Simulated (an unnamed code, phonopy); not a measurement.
## NaCl: free energy at 0 K against volume, fitted and tested on a withheld row

The database entry behind the starting cell differs from later determinations by our own check (an axis about 0.4 % short against later determinations), so it need not match the best structure at ambient conditions.

System: NaCl, 1 Na and 1 Cl in the cell, space group Fm-3m. From the study “NaCl (Fm-3m): thermal expansion from first principles”.

Method: DFT r2SCAN, scalar-relativistic, plane waves, PAW (unnamed code).

The table, with one value held back:

```csv
volume (Å³/atom),free energy at 0 K (meV/atom)
22.048,3.01
22.381,?
22.708,3.25
23.388,6.55
24.087,12.67
24.808,21.37
25.551,32.44
```

Fit the rows given and predict the free energy at 0 K at volume = 22.381 Å³/atom.

**Law.** Energy against volume follows the Birch–Murnaghan form, which is a polynomial in the Eulerian strain: third order, a cubic in t = (V/23.388)^(−2/3) − 1. In symbols, E = c0 + c1 t + c2 t² + c3 t³, with free energy at 0 K in meV/atom.

**Fit.** Least squares on 6 rows gives c0 = 6.5545, c1 = -241.905, c2 = 3762.8 and c3 = 1626.91.

```csv
volume (Å³/atom),t,computed,fit,computed − fit
22.048,0.040118,3.01,3.011,-0.001
22.708,0.019865,3.25,3.247,0.003
23.388,0,6.55,6.554,-0.005
24.087,-0.019441,12.67,12.668,0.002
24.808,-0.038533,21.37,21.370,0.000
25.551,-0.057264,32.44,32.440,0.000
```

The slope vanishes at t = 0.0315, so the minimum lies at V = 23.388 × (1 + t)^(−3/2) = 22.32 Å³/atom. There B = V d²E/dV² = (4/9)(1 + t)² (d²E/dt²) / V = 26.6 GPa.

**Prediction.** At volume = 22.381 Å³/atom, t = 0.029775, so the law predicts 2.731 meV/atom. The computed value is 2.73 meV/atom, within one unit of its last digit of the prediction. The row lies between fitted rows, so this is an interpolation. The miss is of the size of the rounding of the printed values.

Measured cost of this study's runs, whether or not they are used above (unnamed code, r2SCAN, NaCl, 2 atoms), all on 4 threads of Arm Neoverse V2, shared host:

| run | k-mesh | cutoff | q-mesh | runs | wall time |
| --- | --- | --- | --- | --- | --- |
| SCF | 6×6×6 | 500 eV | – | 1 | 0.63 s |
| cell relaxation | 8×8×8 | 500 eV | – | 2 | 1.7 to 2.8 s each |
| DFPT phonons and thermal expansion | 8×8×8 | 580 eV | 4×4×4 | 1 | 68 min |

[Logs are printed without paths, hosts, clocks, repeated set-up lines and the standing remarks that a program may print on its own settings, such as how far it seeks lower states.]

[Hosts, paths, dates, database ids (printed as entryN), source tags and the programs' standing remarks are cut or masked in the printed files.]

[A step with changed settings may run another functional than the one named; its input shows which.]
